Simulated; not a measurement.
## Magnetic state of CoO from several starts: cost of one run

PBE with U = 3.5 eV on Co d; plane-wave spin-polarised DFT, collinear, default PAW files, self-consistent single point. The cell holds 4 atoms.

The same order again, its shells started from the orbital state of the lowest run.

Input file input.yaml:

```yaml
crystal:
  lattice:
    - [-1.508, 1.508, 2.1072475377]
    - [1.508, -1.508, 2.1072475377]
    - [3.016, 3.016, -4.2144950754]
  atoms:
    - { symbol: Co, position: [0.0, 0.0, 0.0], spin: 3.0 }
    - { symbol: Co, position: [0.0, 0.0, 0.5], spin: -3.0 }
    - { symbol: O, position: [0.5, 0.5, 0.0] }
    - { symbol: O, position: [0.5, 0.5, 0.5] }
magnetization:
  spin_polarized: true
kpoints:
  mp_grid: { grid: [14, 14, 7] }
hamiltonian:
  xc: pbe
  hubbard:
    occupation_matrices:
      a0_more:
        matrix:
          - [0.9917, -0.0002, 0.0, -0.0003, 0.0]
          - [-0.0002, 0.9976, 0.0, -0.0005, 0.0]
          - [0.0, 0.0, 0.9968, 0.0, -0.0004]
          - [-0.0003, -0.0005, 0.0, 0.9973, 0.0]
          - [0.0, 0.0, -0.0004, 0.0, 0.9922]
      a0_less:
        matrix:
          - [0.1849, -0.0889, 0.0, -0.1332, 0.0]
          - [-0.0889, 0.3335, 0.0, 0.4201, 0.0]
          - [0.0, 0.0, 0.9594, 0.0, -0.1619]
          - [-0.1332, 0.4201, 0.0, 0.6786, 0.0]
          - [0.0, 0.0, -0.1619, 0.0, 0.1787]
    sites:
      - { site: 0, l: d, u_eff: 3.5, starting_ns: [{ spin: up, occupation_matrix: a0_more }, { spin: down, occupation_matrix: a0_less }] }
      - { site: 1, l: d, u_eff: 3.5, starting_ns: [{ spin: up, occupation_matrix: a0_less }, { spin: down, occupation_matrix: a0_more }] }
scf:
  occupations: { method: fermi_dirac, width: 0.02 }
  lower_state_search: "off"
checkpoint:
  write: ground.run
  compress: false
  write_wavefunctions: false
  write_every: 100000
```

Launch:

```
> dft run input.yaml --threads 2 --pin off --max-ram 5120MiB --backend cpu --events-out ev --progress --plain --runs-dir out
```

The cutoff in use is 420 eV. For reference, a run of the same kind (4 atoms, 400 k-points, 32 bands, 727 plane waves and two spins; 14 SCF cycles) took 51 s and 1 GiB on the same hardware.

What time and memory should one allow on 2 threads of Arm Neoverse V1, shared host?

A cutoff of 420 eV is a sphere of radius 10.5 Å⁻¹, so a cell of 38 Å³ holds about V·G³/6π² = 749 plane waves. Symmetry cuts the 14×14×7 mesh from 1372 to 688 points. The run has 688 k-points, 32 bands, 723 plane waves and two spins. Taking the work of a cycle as k-points × spins × bands × plane waves, that is 1.7 times the reference, or 87 s at the reference's 14 cycles. The run needed 15 SCF cycles, which makes it about 93 s. One copy of the wavefunctions takes 0.47 GiB at 16 bytes a coefficient, against 0.28 GiB in the reference; grids, projectors and work arrays come on top. Measured: about 87 s, with a peak of 1.5 GiB. The estimate holds within 25 %.

[Logs and program files are shortened in this print: banners, set-up blocks, solver, clock and traceback lines can be left out without a mark of their own.]

[Logs are printed without paths, hosts, clocks, repeated set-up lines and the standing remarks that a program may print on its own settings, such as how far it seeks lower states.]

[Hosts, paths, dates, database ids (printed as entryN), source tags and the programs' standing remarks are cut or masked in the printed files.]

[Where a cell is said to come from a database of computed structures, the database is the Materials Project.]
